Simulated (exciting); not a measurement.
Consider Li2HfF6, space group P-31m.

```xyz
9
Lattice="4.9748 0.0000 0.0000 -2.4874 4.3083 0.0000 0.0000 0.0000 4.6449" Properties=species:S:1:pos:R:3 pbc="T T T"
Hf    0.0000    0.0000    0.0000
F    -1.6720    2.8960    3.4586
F     0.8154    1.4123    3.4586
F     3.3441    0.0000    3.4586
F     1.6307    0.0000    1.1863
F     1.6720    2.8960    1.1863
F    -0.8154    1.4123    1.1863
Li    2.4874    1.4361    2.3224
Li    0.0000    2.8722    2.3224
```

Absorber: atom 2, with nearest neighbours 1 Hf at 2.02 Å and 2 Li at 2.02 Å (site symmetry m). Method: exciting, all-electron LAPW+lo, PBEsol, exchange and screened direct term (singlet BSE), 3×3×3 shifted k points, 39 conduction bands, |G+q| up to 3 bohr⁻¹, full RPA screening with nempty = 69, Lorentzian half width 0.45 eV.

**Question.** Predict the F K near-edge structure at this level.

Bound core exciton? Yes on this mesh: the first bright state (over 5 % of the brightest) lies at -3.76 eV from the Kohn–Sham onset. Maxima (height): -3.8 eV (1.00), -1.2 eV (0.39), 0.1 eV (0.69), 1.8 eV (0.79), 4.3 eV (0.78) and 12.2 eV (0.15).

Energy from the Kohn–Sham onset, core level to the lowest empty state found on the meshes used; Im ε in relative units:

| E (eV) | Im ε |
| --- | --- |
| -7.5 | 0.02 |
| -7.0 | 0.03 |
| -6.5 | 0.04 |
| -6.0 | 0.05 |
| -5.5 | 0.08 |
| -5.0 | 0.13 |
| -4.5 | 0.28 |
| -4.0 | 0.77 |
| -3.5 | 0.79 |
| -3.0 | 0.31 |
| -2.5 | 0.18 |
| -2.0 | 0.18 |
| -1.5 | 0.31 |
| -1.0 | 0.36 |
| -0.5 | 0.38 |
| 0.0 | 0.66 |
| 0.5 | 0.65 |
| 1.0 | 0.67 |
| 1.5 | 0.76 |
| 2.0 | 0.77 |
| 2.5 | 0.71 |
| 3.0 | 0.70 |
| 3.5 | 0.65 |
| 4.0 | 0.72 |
| 4.5 | 0.77 |
| 5.0 | 0.72 |
| 5.5 | 0.62 |
| 6.0 | 0.52 |
| 6.5 | 0.47 |
| 7.0 | 0.42 |
| 7.5 | 0.39 |
| 8.0 | 0.31 |
| 8.5 | 0.24 |
| 9.0 | 0.22 |
| 9.5 | 0.19 |
| 10.0 | 0.16 |
| 10.5 | 0.14 |
| 11.0 | 0.13 |
| 11.5 | 0.13 |
| 12.0 | 0.15 |
| 12.5 | 0.15 |
| 13.0 | 0.14 |
| 13.5 | 0.14 |
| 14.0 | 0.15 |
| 14.5 | 0.15 |
| 15.0 | 0.13 |
| 15.5 | 0.11 |
| 16.0 | 0.11 |
| 16.5 | 0.11 |
| 17.0 | 0.12 |
| 17.5 | 0.12 |
| 18.0 | 0.12 |
| 18.5 | 0.12 |
| 19.0 | 0.11 |
| 19.5 | 0.11 |
| 20.0 | 0.12 |
| 20.5 | 0.12 |

With 27 k points the binding energies are rough, and fine structure above the first lines is partly noise of the mesh. The kernel cutoff is low for a compact core orbital, so the effect of exchange is a lower bound. The zero comes from the unshifted 4×4×3 ground-state mesh; it is exact only where the band minimum lies on that mesh. The structure is a published determination, not relaxed.

Wall times in the study that this comes from, which may hold more runs than are used here (exciting, PBEsol, LAPW, Li2HfF6, 9 atoms), all on 4 MPI ranks of Intel Xeon at 2.70GHz, shared host:

| run | k-mesh | empty bands | runs | wall time |
| --- | --- | --- | --- | --- |
| SCF | 4×4×3 | – | 2 | 2.9 to 3.2 min each |
| core-level BSE | 3×3×3 | 39 | 1 | 16 min |

Each time is that of one step. Some steps read the files of earlier runs, which need not all be listed here.

[Banner, clock and machine lines of the logs are left out without a mark of their own.]

[Logs are printed without paths, hosts, clocks, repeated set-up lines and the standing remarks that a program may print on its own settings, such as how far it seeks lower states.]

[Hosts, paths, dates, database ids (printed as entryN), source tags and the programs' standing remarks are cut or masked in the printed files.]
